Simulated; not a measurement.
## AlH3 (R-3c): the host for defect calculations

Aim: the runs on the perfect crystal AlH3 (R-3c) that a defect calculation needs first.

Method: plane-wave PAW DFT, r2SCAN; relaxation of the host's cell and atoms, in the first sound run; inputs show where later runs differ.

## Step 1: Starting point

The structure is trigonal, space group R-3c (No. 167). Conventional cell: a = 4.407 Å, b = 4.407 Å, c = 11.711 Å, α = 90.00°, β = 90.00°, γ = 120.00°. Nearest to Al lie 6 H at 1.71 Å. Nearest to H lie 2 Al at 1.71 Å. Farther neighbours are not listed.

## Step 2: Host cell relaxation

Lattice and positions are set free, within the symmetry that the program keeps.

Contents of cell/input.yaml:

```yaml
crystal:
  lattice:
    - [2.2037024, 1.2723082, 3.9035311]
    - [-2.2037024, 1.2723082, 3.9035311]
    - [0.0, -2.5446163, 3.9035311]
  atoms:
    - { symbol: Al, position: [0.5, 0.5, 0.5] }
    - { symbol: Al, position: [0.0, 0.0, 0.0] }
    - { symbol: H, position: [0.38261977, 0.75, 0.11738023] }
    - { symbol: H, position: [0.75, 0.11738023, 0.38261977] }
    - { symbol: H, position: [0.88261977, 0.61738023, 0.25] }
    - { symbol: H, position: [0.25, 0.88261977, 0.61738023] }
    - { symbol: H, position: [0.61738023, 0.25, 0.88261977] }
    - { symbol: H, position: [0.11738023, 0.38261977, 0.75] }
basis:
  ecutwfc: 500
  xc_grid: 2
hamiltonian:
  xc: r2scan
kpoints:
  mp_grid: { grid: [8, 8, 8] }
scf:
  occupations: { method: fixed }
  max_iter: 100
relax:
  f_tol: 0.005
  max_steps: 60
  cell: {}
output:
  forces: true
  stress: true
checkpoint:
  write: "../cell.run"
  compress: false
  write_wavefunctions: false
  write_every: 100000
```

Launch:

```console
$ dft run input.yaml --threads 2 --pin off --max-ram 3768MiB --backend cpu --events-out ev --progress --plain --runs-dir out
```

Numbers of over 12 decimals in the logs are rounded to 6 here.

The program printed:

```text
[... repeated set-up lines and file paths are left out, and long positions are rounded to six places ...]
Engine: dft, x86_64-unknown-linux-gnu
Pseudopotentials: kind: paw
Pseudopotential: Al, paw, valence charge 3, recommended cutoff 500 eV (meta_gga), Al.paw
Pseudopotential: H, paw, valence charge 1, recommended cutoff 500 eV (meta_gga), H.paw
Functional definition: r2SCAN
  parameter k0 = 0.174
  parameter k1 = 0.065
  parameter a1 = 4.9479
  exchange = r2scan_x(k0 = k0, k1 = k1, a1 = a1)
  correlation = r2scan_c
Crystal: 8 atoms, lattice volume = 65.668 Å³
Basis set: ecut = 500 eV, 1647 PW (Γ), exchange–correlation on 72×72×72 points (8 copies of the dense FFT grid, shifted against one another)
Bands: 14, of which v1, the nominal top of the filled ones, is band 6 counted from 1 (5 counted from 0)
Symmetry: 12 space group operations
Space group: R-3c (ITA 167), of the structure as read, at distance tolerance 4.0e-5 Å
k-points: 65 of 512
Non-local potential: Al, projectors of the file, l = 0: 2, l = 1: 2, l = 2: 1
Non-local potential: H, projectors of the file, l = 0: 2, l = 1: 1
PAW form: soft (Blöchl's): semilocal exchange-correlation on the pseudo side does not see the compensation charge
PAW frozen core: Al, regenerated for the run's functional (the file was generated under x = pbe(κ = 0.804, μ = 0.219515), c = pbe(β = 0.066725))
PAW one-centre angular grid: Al, 302 points (default); XC on 160 Gauss nodes
PAW one-centre angular grid: H, 302 points (default); XC on 160 Gauss nodes
Initial density: superposition of atomic densities (neutral atoms: chi_scale 0, normalization atom), corrected by the library's trained network
Initial wavefunctions: pseudopotential atomic-orbital guess
Functional: x = r2scan, c = r2scan; τ floored in thin density (d = 2e-4 eV/Å³)
SCF iter   1: F=—  HF=-1177.009122 eV  |F-HF|=—  |Δ(HF+E_count)|=         —  Δρ=4.14e-3  dr2=1.08e-2  dr2_τ=3.30e-2  ethr=1.77e-3  ⟨swp⟩=4.9  Hψ=4771  notcnv=0  defer=341
preconditioner: auto → none  [insulator: Δε(μ)=3.000 eV  Ē_g=12.157 eV  n_scr=14 (ndim 8)  ℏωp=15.9 eV  f_vac=0.000  ε∞_Penn≈2.7]
SCF iter   2: F=—  HF=-1177.042368 eV  |F-HF|=—  |Δ(HF+E_count)|=   3.32e-2  Δρ=3.43e-3  dr2=6.77e-3  dr2_τ=6.28e-5  ethr=9.02e-5  ⟨swp⟩=2.1  Hψ=1991  notcnv=0  defer=359
SCF iter   3: F=—  HF=-1177.042094 eV  |F-HF|=—  |Δ(HF+E_count)|=   2.75e-4  Δρ=1.94e-3  dr2=1.94e-3  dr2_τ=4.16e-5  ethr=5.64e-5  ⟨swp⟩=2.0  Hψ=1282  notcnv=0  defer=322
automatic band count: iteration 3 solves 13 bands in place of 14: the levels show a gap, and the empty bands left out lie too high to hold charge; the band table lists the bands solved (type scf.n_extra_bands for more)
SCF iter   4: F=—  HF=-1177.042650 eV  |F-HF|=—  |Δ(HF+E_count)|=   5.57e-4  Δρ=6.99e-4  dr2=2.41e-4  dr2_τ=3.73e-6  ethr=1.61e-5  ⟨swp⟩=3.0  Hψ=1280  notcnv=0  defer=324
SCF iter   5: F=—  HF=-1177.042642 eV  |F-HF|=—  |Δ(HF+E_count)|=   8.71e-6  Δρ=4.53e-5  dr2=1.16e-6  dr2_τ=3.94e-8  ethr=2.01e-6  ⟨swp⟩=3.0  Hψ=1259  notcnv=0  defer=171
SCF iter   6: F=—  HF=-1177.042642 eV  |F-HF|=—  |Δ(HF+E_count)|=   6.50e-8  Δρ=1.76e-5  dr2=1.50e-7  dr2_τ=2.06e-9  ethr=9.65e-9  ⟨swp⟩=2.0  Hψ=1138  notcnv=0  defer=86
SCF iter   7: F=-1177.042642 eV  HF=-1177.042642 eV  |F-HF|=2.79e-10  |Δ(HF+E_count)|=   1.53e-7  Δρ=3.77e-6  dr2=6.62e-9  dr2_τ=1.82e-10  ethr=8.33e-10  ⟨swp⟩=4.0  Hψ=2250  notcnv=0
SCF 1 converged in 7 iterations: F = -1177.042642 eV  dr2 = 6.62e-9
  greatest PAW one-centre occupation: 0.382 electrons in one spin orbital (limit 2), on the Al atom at site 1 (counted from 0), in its partial waves of l = 0
relax step   1: F+E_penalty+E_count = -1177.04264184 eV  Δ(F+E_penalty+E_count) = +0.000e0 eV  max|allowed force component| = 1.486e-2 eV/Å  Δτ_max = 0.0000 Å  P = +0.421 GPa  Ω = 65.668 Å³  (7 SCF iters, dr2 threshold 1.00e-7 eV, accepted)
[... the SCF cycles and remarks between the steps are left out from here to the last step ...]
relax step   2: F+E_penalty+E_count = -1177.04438114 eV  Δ(F+E_penalty+E_count) = -1.739e-3 eV  max|allowed force component| = 4.680e-3 eV/Å  Δτ_max = 0.0146 Å  P = +0.007 GPa  Ω = 66.443 Å³  energy of the carried Pulay correction = -1.785e-4 eV  (4 SCF iters, dr2 threshold 8.00e-7 eV, accepted)
relax step   3: F+E_penalty+E_count = -1177.04468279 eV  Δ(F+E_penalty+E_count) = -3.016e-4 eV  max|allowed force component| = 4.619e-3 eV/Å  Δτ_max = 0.0055 Å  P = -0.061 GPa  Ω = 66.670 Å³  energy of the carried Pulay correction = -2.305e-4 eV  (4 SCF iters, dr2 threshold 1.19e-7 eV, accepted)
relax step   4: F+E_penalty+E_count = -1177.04461527 eV  Δ(F+E_penalty+E_count) = +6.753e-5 eV  max|allowed force component| = 9.318e-3 eV/Å  Δτ_max = 0.0067 Å  P = +0.199 GPa  Ω = 66.650 Å³  energy of the carried Pulay correction = -2.260e-4 eV  (5 SCF iters, dr2 threshold 3.01e-8 eV, rejected (line search))
relax step   5: F+E_penalty+E_count = -1177.04473054 eV  Δ(F+E_penalty+E_count) = -4.774e-5 eV  max|allowed force component| = 4.040e-4 eV/Å  Δτ_max = 0.0032 Å  P = +0.002 GPa  Ω = 66.715 Å³  energy of the carried Pulay correction = -2.409e-4 eV  (5 SCF iters, accepted)
Initial wavefunctions: pseudopotential atomic-orbital guess (no wavefunctions were taken with the density)
iter 1 solved again at ethr=4.00e-8 eV; its pass at ethr=3.10e-3 eV (dr2=4.79e-6 eV) is discarded
SCF iter   1: F=—  HF=-1177.044946 eV  |F-HF|=—  |Δ(HF+E_count)|=         —  Δρ=9.53e-5  dr2=1.21e-7  dr2_τ=4.83e-8  ethr=4.00e-8  ⟨swp⟩=3.1  Hψ=6970  notcnv=0  defer=385
SCF iter   2: F=—  HF=-1177.044975 eV  |F-HF|=—  |Δ(HF+E_count)|=   2.94e-5  Δρ=4.77e-5  dr2=3.08e-8  dr2_τ=4.91e-7  ethr=1.01e-9  ⟨swp⟩=2.0  Hψ=1160  notcnv=0  defer=235
SCF iter   3: F=—  HF=-1177.044981 eV  |F-HF|=—  |Δ(HF+E_count)|=   6.19e-6  Δρ=6.30e-7  dr2=1.55e-10  dr2_τ=7.37e-11  ethr=2.57e-10  ⟨swp⟩=2.0  Hψ=1160  notcnv=0  defer=249
SCF iter   4: F=-1177.044981 eV  HF=-1177.044981 eV  |F-HF|=1.05e-10  |Δ(HF+E_count)|=   2.31e-9  Δρ=2.35e-7  dr2=1.85e-11  dr2_τ=3.58e-12  ethr=1.00e-12  ⟨swp⟩=4.5  Hψ=2402  notcnv=0
SCF 6 converged in 4 iterations: F = -1177.044981 eV  dr2 = 1.85e-11
relax step   6: F+E_penalty+E_count = -1177.04498137 eV  Δ(F+E_penalty+E_count) = -2.508e-4 eV  max|allowed force component| = 3.912e-4 eV/Å  Δτ_max = 0.0000 Å  P = +0.006 GPa  Ω = 66.715 Å³  stress off target by 9.98e-3 GPa  SCF on the basis re-selected at this cell (its energy is not comparable with the rows above)  (4 SCF iters)
basis re-selected at this cell: Δ(F+E_penalty+E_count) = -2.508e-4 eV, ΔP = +0.004 GPa vs the last step (what re-selecting the basis moved, of the pressure what is left beyond the Pulay correction that the steps carried, after the strain that the cell walked [...]
SCF converged after 4 iterations
Free energy (F): -1177.044981 eV
Harris-Foulkes:  -1177.044981 eV  (|F-HF|=1.05e-10)
Internal energy: -1177.044981 eV  (E = F + TS)
E sigma→0 (E₀):  -1177.044981 eV
Fermi energy:    0.845641 eV
--- Per-component energies (eV) ---
  E_band       = -28.649632
  E_kinetic    = 135.628648
  E_local      = -95.169319  (includes V_loc(G=0)·N_el)
  E_nonlocal   = 27.268571
  E_hartree    = 25.018399
  E_xc         = -130.436097
  E_vxc        = -141.069861  (∫ρ·V_xc dr)
  E_paw        = -949.497603  (= ΣΔE_a)
  E_vpaw       = -11.142310  (= ΣTr[D̂ρ^β])
  E_aug_tail   = -0.002763  (compensation charges beyond the density's cutoff)
  E_vtau       = 5.800592  (kinetic-family band-sum trace: ∫τ·v_τ [+ j·A + Jᵃ·Aᵃ] dr)
  E_ewald      = -189.734602
  E_core_change = -0.120216  (= ΣΔE_core)
  E_smearing   = -0.000000  (= −TS)
  E_closure    = 0.000000  (closes the sum)
  Σ components = -1177.044981   (vs F -1177.044981, Δ=0.00e0)
--- Forces (eV/Å), atoms counted from 1 ---
  atom   1  Al    -0.00000000     0.00000000    -0.00000000
  atom   2  Al     0.00000000     0.00000000     0.00000000
  atom   3  H     -0.00019561    -0.00033880     0.00000000
  atom   4  H     -0.00019561     0.00033880    -0.00000000
  atom   5  H     -0.00039121     0.00000000    -0.00000000
  atom   6  H      0.00019561    -0.00033880     0.00000000
  atom   7  H      0.00019561     0.00033880    -0.00000000
  atom   8  H      0.00039121    -0.00000000     0.00000000
  max |Σ_I F_I| component: 3.98e-19 eV/Å
--- Stress (GPa, compression-positive) ---
        0.009976       0.000000      -0.000000
        0.000000       0.009976      -0.000000
       -0.000000      -0.000000      -0.001792
  P = ⅓ Tr σ = 0.0061 GPa (0.061 kbar)
--- Relaxed structure (5 steps of the walk, 4 accepted, 1 SCFs on fresh bases) ---
  F+E_penalty+E_count = -1177.04498137 eV   max|allowed force component| = 3.912e-4 eV/Å   (the final SCF, on the basis selected at the relaxed cell)
  cell:  # Å, volume = 66.7154 Å³
    - [2.216414, 1.279647, 3.920431]
    - [-2.216414, 1.279647, 3.920431]
    - [0, -2.559294, 3.920431]
  atoms:
    - { symbol: Al, position: [0.5, 0.5, 0.500000] }
    - { symbol: Al, position: [-1.3390464496925365e-19, 0, 0] }
    - { symbol: H, position: [0.377328, 0.75, 0.122672] }
    - { symbol: H, position: [0.750000, 0.122672, 0.377328] }
    - { symbol: H, position: [0.877328, 0.622672, 0.25] }
    - { symbol: H, position: [0.250000, 0.877328, 0.622672] }
    - { symbol: H, position: [0.622672, 0.250000, 0.877328] }
    - { symbol: H, position: [0.122672, 0.377328, 0.75] }
```

The job ended after 30 s (2 threads of Intel Xeon Platinum 8259CL at 2.50GHz (Skylake/Cascade Lake), shared host; peak memory 0.48 GiB).

Step by step:

| step | energy less that of the first step (eV) | largest force component (eV/Å) | pressure (GPa) | volume (Å³) |
| --- | --- | --- | --- | --- |
| 1 | 0.0000 | 0.0149 | 0.42 | 65.67 |
| 2 | -0.0017 | 0.0047 | 0.01 | 66.44 |
| 3 | -0.0020 | 0.0046 | -0.06 | 66.67 |
| 4 | -0.0020 | 0.0093 | 0.20 | 66.65 |
| 5 | -0.0021 | 0.0004 | 0.00 | 66.72 |
| 6* | -0.0023 | 0.0004 | 0.01 | 66.72 |

Relaxation steps marked * repeat the geometry before them on a plane-wave basis chosen anew for their cell, so energy and pressure can jump there. Relaxation step 4 was tried and not accepted.

The run keeps the 12 symmetry operations that it works with, so distortions that break them were not tested.

```csv
"conventional cell, symmetrised",before,after,change
a (Å),4.407,4.433,+0.6 %
b (Å),4.407,4.433,+0.6 %
c (Å),11.711,11.761,+0.4 %
volume (Å³/atom),8.21,8.34,+1.6 %
```

The atoms that moved most (Å, as changes of fractional coordinates times the final cell):

| atom | dx | dy | dz | length |
| --- | --- | --- | --- | --- |
| H7 | 0.012 | 0.020 | 0.000 | 0.023 |
| H4 | -0.012 | 0.020 | 0.000 | 0.023 |
| H5 | -0.023 | 0.000 | 0.000 | 0.023 |
| H6 | 0.012 | -0.020 | 0.000 | 0.023 |
| H8 | 0.023 | 0.000 | 0.000 | 0.023 |
| H3 | -0.012 | -0.020 | 0.000 | 0.023 |

This step gave:

```
pressure : 0.006053 GPa
```

The relaxation ends with a largest force component of 3.9e-4 eV/Å and a pressure of 0.01 GPa.

(Part 1 of 2 ends here.)

[Logs are printed without paths, hosts, clocks, repeated set-up lines and the standing remarks that a program may print on its own settings, such as how far it seeks lower states.]

[Hosts, paths, dates, database ids (printed as entryN), source tags and the programs' standing remarks are cut or masked in the printed files.]

[Runs of the host that timed out are not shown.]

[For some hosts the program warned that the k-mesh of the response run may be too coarse for force constants and the static dielectric constant; such warnings are not always shown.]
